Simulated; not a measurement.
**CaTiO3 (Perovskite): the gap up the ladder of methods**

What gap does each level of theory give for CaTiO3 (Perovskite), and in what time?

Calculated with an electronic-structure code; density functionals, hybrids and G0W0, plane waves, PAW.

In doubt: masses and optical values from hybrid runs of this build are listed as unsure (step 6), which bears on the screening that GW takes from such a start.

### Step 1. The structure

It takes space group Pnma (No. 62, orthorhombic). The conventional cell has a = 5.440 Å, b = 7.639 Å, c = 5.380 Å, α = 90.00°, β = 90.00°, γ = 90.00°. Nearest to Ca lie 10 O at 2.36 to 3.05 Å. Ti has 6 O at 1.95 to 1.96 Å nearest. Nearest to O lie 2 Ti at 1.95 Å and 4 Ca at 2.36 to 3.05 Å. O has 2 Ti at 1.96 Å and 3 Ca at 2.38 to 2.66 Å nearest. Farther neighbours and most contacts between anions are not listed.

The cell and positions come from the Crystallography Open Database and are kept as given unless a step says otherwise. The default PAW set here is soft_2. Its files were made with PBE.

### Step 2. LDA on the 4×4×4 mesh

Levels along a band path and on the mesh show where this functional puts the band edges.

This step: DFT, LDA, plane waves, PAW.

The input, input.yaml:

```yaml
crystal:
  lattice:
    - [5.44, 0.0, 0.0]
    - [0.0, 7.639, 0.0]
    - [0.0, 0.0, 5.38]
  atoms:
    - { symbol: Ca, position: [0.0356, 0.25, 0.00648] }
    - { symbol: Ca, position: [0.9644, 0.75, 0.99352] }
    - { symbol: Ca, position: [0.4644, 0.75, 0.50648] }
    - { symbol: Ca, position: [0.5356, 0.25, 0.49352] }
    - { symbol: Ti, position: [0.5, 0.0, 0.0] }
    - { symbol: Ti, position: [0.5, 0.5, 0.0] }
    - { symbol: Ti, position: [0.0, 0.0, 0.5] }
    - { symbol: Ti, position: [0.0, 0.5, 0.5] }
    - { symbol: O, position: [0.9839, 0.25, 0.5711] }
    - { symbol: O, position: [0.0161, 0.75, 0.4289] }
    - { symbol: O, position: [0.5161, 0.75, 0.0711] }
    - { symbol: O, position: [0.4839, 0.25, 0.9289] }
    - { symbol: O, position: [0.2888, 0.0373, 0.2897] }
    - { symbol: O, position: [0.7112, 0.5373, 0.7103] }
    - { symbol: O, position: [0.2112, 0.9627, 0.7897] }
    - { symbol: O, position: [0.7888, 0.4627, 0.2103] }
    - { symbol: O, position: [0.7112, 0.9627, 0.7103] }
    - { symbol: O, position: [0.2888, 0.4627, 0.2897] }
    - { symbol: O, position: [0.7888, 0.0373, 0.2103] }
    - { symbol: O, position: [0.2112, 0.5373, 0.7897] }
kpoints:
  mp_grid: { grid: [4, 4, 4] }
  band_path:
    path:
      - [[0.0, 0.0, 0.0], [0.5, 0.0, 0.0], [0.5, 0.5, 0.0], [0.0, 0.5, 0.0], [0.0, 0.0, 0.0], [0.0, 0.0, 0.5], [0.5, 0.0, 0.5], [0.5, 0.5, 0.5], [0.0, 0.5, 0.5], [0.0, 0.0, 0.5]]
      - [[0.5, 0.0, 0.0], [0.5, 0.0, 0.5]]
      - [[0.0, 0.5, 0.0], [0.0, 0.5, 0.5]]
      - [[0.5, 0.5, 0.0], [0.5, 0.5, 0.5]]
    npoints: 10
hamiltonian:
  xc: lda
scf:
  occupations: { method: fermi_dirac, width: 0.02 }
  n_extra_bands: 10
output:
  eigenvalues: true
  write_density: true
  write_potential: true
  elf: true
  volumetric_format: npy
```

Started as:

```sh
$ dft run input.yaml --threads 8 --pin off --max-ram 55296MiB --backend cuda --events-out ev --progress --plain --runs-dir out --devices 1 --max-vram 24GiB
```

Numbers of over 12 decimals in the logs are rounded to 6 here.

Output:

```text
scf.n_extra_bands = 10 over 80 filled bands (N_el = 160.0): the run solves 90 bands
GPUs: using 1 of 1 available (devices: 1).
Engine: dft, x86_64-unknown-linux-gnu
Pseudopotentials: kind: paw
Pseudopotential: Ca, paw, valence charge 10, recommended cutoff 420 eV (normal), Ca.paw
Pseudopotential: Ti, paw, valence charge 12, recommended cutoff 420 eV (normal), Ti.paw
Pseudopotential: O, paw, valence charge 6, recommended cutoff 420 eV (normal), O.paw
Functional definition: SPW92
  exchange = slater_x
  correlation = pw_c
device memory: the entry about to start is reckoned to put 5.9 GiB on a device that reports 78.6 GiB free (of which the cap on the GPU budget leaves the run 24.0 GiB)
GPU FFT provider: cuFFT
GPU libraries: cuBLAS 13.8.2, cuFFT 12.4.0, cuSOLVER 12.3.4
Crystal: 20 atoms, lattice volume = 223.572 Å³
Basis set: ecut = 420 eV, 4351 PW (Γ)
Bands: 90, of which v1, the nominal top of the filled ones, is band 80 counted from 1 (79 counted from 0)
Symmetry: 8 space group operations
Space group: Pnma (ITA 62), of the structure as read, at distance tolerance 6.1e-5 Å
k-points: 27 of 64
Non-local potential: Ca, projectors of the file, l = 0: 3, l = 1: 2, l = 2: 2
Non-local potential: Ti, projectors of the file, l = 0: 3, l = 1: 2, l = 2: 3, l = 3: 1
Non-local potential: O, projectors of the file, l = 0: 2, l = 1: 2, l = 2: 1
PAW form: soft (Blöchl's): semilocal exchange-correlation on the pseudo side does not see the compensation charge
PAW frozen core: Ca, regenerated for the run's functional, and the local potential with it (the file was generated under x = pbe(κ = 0.804, μ = 0.219515), c = pbe(β = 0.066725))
PAW frozen core: Ti, regenerated for the run's functional, and the local potential with it (the file was generated under x = pbe(κ = 0.804, μ = 0.219515), c = pbe(β = 0.066725))
PAW frozen core: O, regenerated for the run's functional, and the local potential with it (the file was generated under x = pbe(κ = 0.804, μ = 0.219515), c = pbe(β = 0.066725))
PAW one-centre angular grid: Ca, 110 points (default); XC on 64 Gauss nodes
PAW one-centre angular grid: Ti, 590 points (default); XC on 64 Gauss nodes
PAW one-centre angular grid: O, 110 points (default); XC on 64 Gauss nodes
Initial density: superposition of atomic densities (neutral atoms: chi_scale 0, normalization atom), corrected by the library's trained network
Initial wavefunctions: pseudopotential atomic-orbital guess
GPU buffer pool allocated for 77760 grid points (all kernels)
GPU transforms: local potential and band sums: pruned to the plane-wave sphere, on 40×54×36
Functional: x = slater, c = lda
SCF iter   1: F=—  HF=-23590.740349 eV  |F-HF|=—  |Δ(HF+E_count)|=         —  Δρ=2.04e-2  dr2=8.78e-1  ethr=1.77e-3  ⟨swp⟩=6.7  Hψ=10289  notcnv=0
preconditioner: auto → Resta (q_TF=auto, 2.580 Å⁻¹)  ε∞=6.5  [insulator: Δε(μ)=2.080 eV  Ē_g=11.630 eV  σ=0.020 eV  W_gap=1.00  n_scr=58 (ndim 8)  ℏωp=27.2 eV  f_vac=0.000  D(μ)=0.00/eV (n_scr^D=0)  ε∞_Penn≈6.5]
SCF iter   2: F=—  HF=-23590.559363 eV  |F-HF|=—  |Δ(HF+E_count)|=   1.81e-1  Δρ=4.94e-3  dr2=5.00e-2  ethr=5.49e-4  ⟨swp⟩=2.0  Hψ=4125  notcnv=0
SCF iter   3: F=—  HF=-23590.549729 eV  |F-HF|=—  |Δ(HF+E_count)|=   9.63e-3  Δρ=1.98e-3  dr2=5.44e-3  ethr=3.12e-5  ⟨swp⟩=2.0  Hψ=3633  notcnv=0
SCF iter   4: F=—  HF=-23590.549016 eV  |F-HF|=—  |Δ(HF+E_count)|=   7.14e-4  Δρ=2.11e-4  dr2=6.08e-5  ethr=3.40e-6  ⟨swp⟩=2.8  Hψ=4494  notcnv=0
SCF iter   5: F=—  HF=-23590.548433 eV  |F-HF|=—  |Δ(HF+E_count)|=   5.82e-4  Δρ=4.50e-5  dr2=5.01e-6  ethr=3.80e-8  ⟨swp⟩=1.1  Hψ=2492  notcnv=0
SCF iter   6: F=—  HF=-23590.548434 eV  |F-HF|=—  |Δ(HF+E_count)|=   7.32e-7  Δρ=1.20e-5  dr2=2.85e-7  ethr=3.13e-9  ⟨swp⟩=2.0  Hψ=3350  notcnv=0
SCF iter   7: F=-23590.548434 eV  HF=-23590.548434 eV  |F-HF|=3.48e-8  |Δ(HF+E_count)|=   2.49e-8  Δρ=5.30e-6  dr2=4.77e-8  ethr=6.25e-11  ⟨swp⟩=4.3  Hψ=6951  notcnv=0
SCF 1 converged in 7 iterations: F = -23590.548434 eV  dr2 = 4.77e-8
[...]
device memory: the entry about to start is reckoned to put 11.4 GiB on a device that reports 78.5 GiB free (of which the cap on the GPU budget leaves the run 24.0 GiB)
NSCF: frozen V_eff on 124 k-points
SCF converged after 7 iterations
Free energy (F): -23590.548434 eV
Harris-Foulkes:  -23590.548434 eV  (|F-HF|=3.48e-8)
Internal energy: -23590.548434 eV  (E = F + TS)
E sigma→0 (E₀):  -23590.548434 eV
Fermi energy:    9.842584 eV
--- Per-component energies (eV) ---
  E_band       = -1101.408500
  E_kinetic    = 4299.419803
  E_local      = -9485.328324  (includes V_loc(G=0)·N_el)
  E_nonlocal   = 889.201625
  E_hartree    = 3435.712725
  E_xc         = -1810.910487
  E_vxc        = -2302.936132  (∫ρ·V_xc dr)
  E_paw        = -9014.478540  (= ΣΔE_a)
  E_vpaw       = -1373.224473  (= ΣTr[D̂ρ^β])
  E_aug_tail   = 0.030552  (compensation charges beyond the density's cutoff)
  E_ewald      = -11907.795309
  E_core_change = 3.599522  (= ΣΔE_core)
  E_smearing   = -0.000000  (= −TS)
  E_closure    = -0.000000  (closes the sum)
  Σ components = -23590.548434   (vs F -23590.548434, Δ=0.00e0)
--- Band table (eV; the first three rows and the last of 27) ---
  k-point 0: bands = [... 76 lower, 8.5840, 8.6154, 8.6402, 8.6686, 11.0059, 11.0129, 11.0941, 11.2327, ... 6 higher]
  k-point 1: bands = [... 76 lower, 8.4747, 8.5102, 8.5127, 8.5842, 11.3227, 11.3657, 11.5284, 11.6444, ... 6 higher]
  k-point 2: bands = [... 76 lower, 8.2440, 8.2440, 8.3980, 8.3980, 11.9635, 11.9635, 11.9994, 11.9994, ... 6 higher]
  k-point 26: bands = [... 76 lower, 8.3351, 8.3351, 8.3351, 8.3351, 11.9967, 11.9967, 11.9967, 11.9967, ... 6 higher]
```

The job ended after 3 s (1 × NVIDIA H100 80GB HBM3 with 8 threads of AMD EPYC 7R13 (Zen 3), shared host; peak memory 1.2 GiB; 6 s of CPU time).

Numbers from this step:

```
filled bands         : 80
gap                  : 2.337 eV
valence top at       : Γ
conduction bottom at : Γ
least direct gap     : 2.337 eV
```

Over mesh and path the gap is 2.337 eV, direct, at k = Γ.

### Step 3. HSE06 on the 4×2×4 mesh

HSE06 mixes in a quarter of exact exchange at short range.

This step: DFT, HSE06, plane waves, PAW.

Edit input.yaml of step 2 so:

```diff
@@ -27,14 +27,18 @@
 kpoints:
-  mp_grid: { grid: [4, 4, 4] }
+  mp_grid: { grid: [4, 2, 4] }
   band_path:
     path:
-      - [[0.0, 0.0, 0.0], [0.5, 0.0, 0.0], [0.5, 0.5, 0.0], [0.0, 0.5, 0.0], [0.0, 0.0, 0.0], [0.0, 0.0, 0.5], [0.5, 0.0, 0.5], [0.5, 0.5, 0.5], [0.0, 0.5, 0.5], [0.0, 0.0, 0.5]]
-      - [[0.5, 0.0, 0.0], [0.5, 0.0, 0.5]]
-      - [[0.0, 0.5, 0.0], [0.0, 0.5, 0.5]]
-      - [[0.5, 0.5, 0.0], [0.5, 0.5, 0.5]]
-    npoints: 10
+      - [0.0, 0.0, 0.0]
+      - [0.5, 0.0, 0.0]
+      - [0.5, 0.5, 0.0]
+      - [0.0, 0.5, 0.0]
+      - [0.0, 0.0, 0.5]
+      - [0.5, 0.0, 0.5]
+      - [0.5, 0.5, 0.5]
+      - [0.0, 0.5, 0.5]
+    npoints: 1
 hamiltonian:
-  xc: lda
+  xc: hse06
 scf:
-  occupations: { method: fermi_dirac, width: 0.02 }
+  occupations: { method: fixed }
   n_extra_bands: 10
```

Output:

```text
[...]
GPUs: using 1 of 1 available (devices: 1).
[...]
davidson cushion auto → on  (no smearing: the cushion is to keep the highest requested band from converging to the state above it; pin scf.eigensolver.cushion to override)
concurrent solve slots: 6 of 8 are kept, ahead of what memory takes: no pass of the eigensolver takes more rounds on 6
[...]
GPU FFT provider: cuFFT
GPU libraries: cuBLAS 13.8.2, cuFFT 12.4.0, cuSOLVER 12.3.4
Crystal: 20 atoms, lattice volume = 223.572 Å³
Basis set: ecut = 420 eV, 4351 PW (Γ)
Bands: 90, of which v1, the nominal top of the filled ones, is band 80 counted from 1 (79 counted from 0)
Symmetry: 8 space group operations
[...]
k-points: 18 of 32
[...]
GPU buffer pool allocated for 77760 grid points (all kernels)
[...]
SCF iter   1: F=—  HF=-24108.488554 eV  |F-HF|=—  |Δ(HF+E_count)|=         —  Δρ=1.44e-3  dr2=2.85e-3  ethr=1.77e-3  ⟨swp⟩=7.7  Hψ=8111  notcnv=0
[...]
NSCF: frozen V_eff on 8 k-points
hybrid SCF converged: 2 outer / 11 inner (+3 warm-up), last move |dexx| = 1.47e-5 eV, tail = 2.11e-7 eV
Stability not checked: this state was not tested for a lower state beside it, because the functional holds exact exchange (a hybrid, or Hartree-Fock), whose exchange loop this test does not read (fock_operator; see scf.lower_state_search)
Free energy (F): -24108.187077 eV
Frozen-core exchange: fock
[...]
Internal energy: -24108.187077 eV  (E = F + TS)
E sigma→0 (E₀):  -24108.187077 eV
Fermi energy:    8.030600 eV
[...]
--- Band table (eV; the first three rows and the last of 18) ---
  k-point 0: bands = [... 76 lower, 7.9410, 7.9498, 7.9995, 8.0306, 11.9445, 11.9689, 12.0525, 12.2144, ... 6 higher]
  k-point 1: bands = [... 76 lower, 7.8253, 7.8790, 7.8842, 7.9174, 12.2845, 12.3056, 12.5100, 12.6365, ... 6 higher]
  k-point 2: bands = [... 76 lower, 7.5797, 7.5797, 7.7502, 7.7502, 12.9673, 12.9673, 12.9817, 12.9817, ... 6 higher]
  k-point 17: bands = [... 76 lower, 7.6760, 7.6760, 7.6760, 7.6760, 12.9903, 12.9903, 12.9903, 12.9903, ... 6 higher]
```

It took 24 s on 1 × NVIDIA H100 80GB HBM3 with 8 threads; peak memory 2.1 GiB.

Numbers from this step:

* gap: 3.914 eV
* valence top at: Γ
* conduction bottom at: Γ
* least direct gap: 3.914 eV
* exact-exchange fraction: 0.25

Over mesh and listed points the gap is 3.914 eV, direct, at k = Γ. HSE06 against LDA: 3.914 − 2.337 = +1.577 eV. The runs also differ in mesh (4×4×4 and 4×2×4), so how much of this comes from the functional alone is not known.

### Step 4. PBE0 on the 4×2×4 mesh

PBE0 mixes in a quarter of exact exchange at all distances.

This step: DFT, PBE0, plane waves, PAW.

Edit input.yaml of step 3 so:

```diff
@@ -40,3 +40,3 @@
 hamiltonian:
-  xc: hse06
+  xc: pbe0
 scf:
@@ -46,5 +46 @@
   eigenvalues: true
-  write_density: true
-  write_potential: true
-  elf: true
-  volumetric_format: npy
```

Output:

```text
[...]
GPUs: using 1 of 1 available (devices: 1).
[...]
GPU FFT provider: cuFFT
GPU libraries: cuBLAS 13.8.2, cuFFT 12.4.0, cuSOLVER 12.3.4
Crystal: 20 atoms, lattice volume = 223.572 Å³
Basis set: ecut = 420 eV, 4351 PW (Γ)
Bands: 90, of which v1, the nominal top of the filled ones, is band 80 counted from 1 (79 counted from 0)
Symmetry: 8 space group operations
[...]
k-points: 18 of 32
[...]
Fermi energy:    7.651443 eV
[...]
--- Band table (eV; the first three rows and the last of 18) ---
  k-point 0: bands = [... 76 lower, 7.5494, 7.5613, 7.6182, 7.6514, 12.2974, 12.3223, 12.4071, 12.5716, ... 6 higher]
  k-point 1: bands = [... 76 lower, 7.4300, 7.4827, 7.4878, 7.5206, 12.6439, 12.6658, 12.8729, 13.0013, ... 6 higher]
  k-point 2: bands = [... 76 lower, 7.1820, 7.1820, 7.3552, 7.3552, 13.3384, 13.3384, 13.3538, 13.3538, ... 6 higher]
  k-point 17: bands = [... 76 lower, 7.2764, 7.2764, 7.2764, 7.2764, 13.3614, 13.3614, 13.3614, 13.3614, ... 6 higher]
[key lines of the parts left out:]
Free energy (F): -24111.209049 eV
```

Elapsed: 24 s, on 1 × NVIDIA H100 80GB HBM3 with 8 threads; peak memory 2.1 GiB.

This step gave:

- gap: 4.646 eV
- valence top at: Γ
- conduction bottom at: Γ
- least direct gap: 4.646 eV
- exact-exchange fraction: 0.25

Over mesh and listed points the gap is 4.646 eV, direct, at k = Γ. PBE0 against HSE06: 4.646 − 3.914 = +0.732 eV, with the same mesh, files and cutoff, and both edges at the same k points.

### Step 5. G0W0@LDA, 4×2×4 mesh, 932 empty bands, screening to 150 eV

G0W0 replaces the xc potential by a self-energy built once from the orbitals of the start. Levels are corrected in the window of bands that the input names, at points of the mesh.

This step: G0W0 on LDA, plane waves, PAW.

Edit input.yaml of step 4 so:

```diff
@@ -28,19 +28,11 @@
   mp_grid: { grid: [4, 2, 4] }
-  band_path:
-    path:
-      - [0.0, 0.0, 0.0]
-      - [0.5, 0.0, 0.0]
-      - [0.5, 0.5, 0.0]
-      - [0.0, 0.5, 0.0]
-      - [0.0, 0.0, 0.5]
-      - [0.5, 0.0, 0.5]
-      - [0.5, 0.5, 0.5]
-      - [0.0, 0.5, 0.5]
-    npoints: 1
 hamiltonian:
-  xc: pbe0
+  xc: lda
 scf:
   occupations: { method: fixed }
-  n_extra_bands: 10
-output:
-  eigenvalues: true
+gw:
+  n_empty_bands: 932
+  ecut_chi: 150.0
+  qp_bands: [v4, c4]
+  qp_kpoints: band_edges
+  screening: { model: contour_deformation }
```

Output:

```text
GPUs: using 1 of 1 available (devices: 1).
[...]
GPU FFT provider: cuFFT
GPU libraries: cuBLAS 13.8.2, cuFFT 12.4.0, cuSOLVER 12.3.4
Crystal: 20 atoms, lattice volume = 223.572 Å³
Basis set: ecut = 420 eV, 4351 PW (Γ)
Bands: 100, of which v1, the nominal top of the filled ones, is band 80 counted from 1 (79 counted from 0)
Symmetry: 8 space group operations
[...]
k-points: 18 of 32
[...]
0    84     11.2290   -13.1644    -6.9917   -21.6359  0.7272    12.7598    12.7087  root
[...]
17    81     11.9942   -14.2726    -6.8105   -22.4927  0.7119    13.4577    13.4038  root
    17    82     11.9942   -14.2726    -6.8105   -22.4927  0.7119    13.4577    13.4038  root
    17    83     11.9942   -14.2726    -6.8105   -22.4927  0.7119    13.4577    13.4038  root
    17    84     11.9942   -14.2726    -6.8105   -22.4927  0.7119    13.4577    13.4038  root
[key lines of the parts left out:]
SCF converged after 8 iterations
Free energy (F): -23590.529472 eV
Fermi energy:    8.668757 eV
```

Elapsed: 51 s, on 1 × NVIDIA H100 80GB HBM3 with 8 threads; peak memory 5.1 GiB.

Numbers from this step:

- bands summed: 1012
- RPA ε∞ on this mesh (eigenvalues): 6.215, 6.327, 6.471
- plane waves in the screening matrix: 923
- G0W0 gap over the corrected points: 4.057 eV
- k of the valence top: 0, 0, 0
- k of the conduction bottom: 0, 0, 0
- starting gap on the mesh: 2.334 eV
- Z at the valence top: 0.7258
- Z at the conduction bottom: 0.7337
- least direct G0W0 gap over the corrected points: 4.057 eV

Over all 18 irreducible mesh points the G0W0 gap is 4.057 eV, direct, at k = Γ. The LDA gap of this run on the mesh is 2.334 eV. Other states bound it: the two that bound the G0W0 gap lie 2.341 eV apart in LDA, so state for state the correction is 4.057 − 2.341 = +1.716 eV, while gap against gap it is 4.057 − 2.334 = +1.723 eV.

### Step 6. G0W0@HSE06, 4×2×4 mesh, 433 empty bands, screening to 90 eV

This step: G0W0 on HSE06, plane waves, PAW.

Edit input.yaml of step 5 so:

```diff
@@ -29,3 +29,3 @@
 hamiltonian:
-  xc: lda
+  xc: hse06
 scf:
@@ -33,4 +33,4 @@
 gw:
-  n_empty_bands: 932
-  ecut_chi: 150.0
+  n_empty_bands: 433
+  ecut_chi: 90
   qp_bands: [v4, c4]
```

Output:

```text
GPUs: using 1 of 1 available (devices: 1).
[...]
GPU FFT provider: cuFFT
GPU libraries: cuBLAS 13.8.2, cuFFT 12.4.0, cuSOLVER 12.3.4
Crystal: 20 atoms, lattice volume = 223.572 Å³
Basis set: ecut = 420 eV, 4351 PW (Γ)
Bands: 100, of which v1, the nominal top of the filled ones, is band 80 counted from 1 (79 counted from 0)
Symmetry: 8 space group operations
[...]
k-points: 18 of 32
[...]
0    83     12.0523   -12.3891    -5.8921   -19.1883  0.7773    12.9697    12.9594  root
     0    84     12.2142   -12.5321    -6.1095   -19.5565  0.7724    13.1401    13.1291  root
[...]
17    81     12.9902   -13.5362    -5.9919   -20.4799  0.7614    13.9551    13.9419  root
    17    82     12.9902   -13.5362    -5.9919   -20.4799  0.7614    13.9551    13.9419  root
    17    83     12.9902   -13.5362    -5.9919   -20.4799  0.7614    13.9551    13.9419  root
    17    84     12.9902   -13.5362    -5.9919   -20.4799  0.7614    13.9551    13.9419  root
[key lines of the parts left out:]
Free energy (F): -24108.187077 eV
Fermi energy:    8.030623 eV
```

It took 73 s on 1 × NVIDIA H100 80GB HBM3 with 8 threads; peak memory 3.8 GiB; 2.9 min of CPU time.

Numbers from this step:

```
bands summed                                    : 513
RPA ε∞ on this mesh (eigenvalues)               : 4.405, 4.432, 4.512
plane waves in the screening matrix             : 427
G0W0 gap over the corrected points              : 4.365 eV
k of the valence top                            : 0, 0, 0
k of the conduction bottom                      : 0, 0, 0
starting gap on the mesh                        : 3.914 eV
Z at the valence top                            : 0.7753
Z at the conduction bottom                      : 0.7783
least direct G0W0 gap over the corrected points : 4.365 eV
```

Over all 18 irreducible mesh points the G0W0 gap is 4.365 eV, direct, at k = Γ. The HSE06 gap of this run on the mesh is 3.914 eV. The two states that bound the G0W0 gap lie that far apart at the start, so the correction of the gap is 4.365 − 3.914 = +0.451 eV. G0W0@HSE06 against G0W0@LDA with 513 bands (a further run, in the table below): 4.365 − 4.039 = +0.326 eV, with the same mesh, files and cutoffs, and both edges at the same k points.

(Continued in part 2 of 2.)

[Paths, hosts, dates, memory and timing lines, banners, echoed tables and standing remarks are left out of the program output.]

[Logs are printed without paths, hosts, clocks, repeated set-up lines and the standing remarks that a program may print on its own settings, such as how far it seeks lower states.]

[Runs of the session that timed out or met a known fault of the program may be left out.]

[Cells called generated may have been cut or substituted from an entry of the Crystallography Open Database or the Materials Project.]

[Hosts, paths, dates, database ids (printed as entryN), source tags and the programs' standing remarks are cut or masked in the printed files.]

[Where an RPA ε∞ is given, it is that of the G0W0 mesh and is not shown converged in it. Names of k-points follow the symmetry that the program found, which can be lower than the space group named. Band edges on a path are those of the sampled points; other points can move an edge, and change direct to indirect where valleys lie close.]

[Hybrid gaps are those of their k-mesh and are not shown converged in it.]
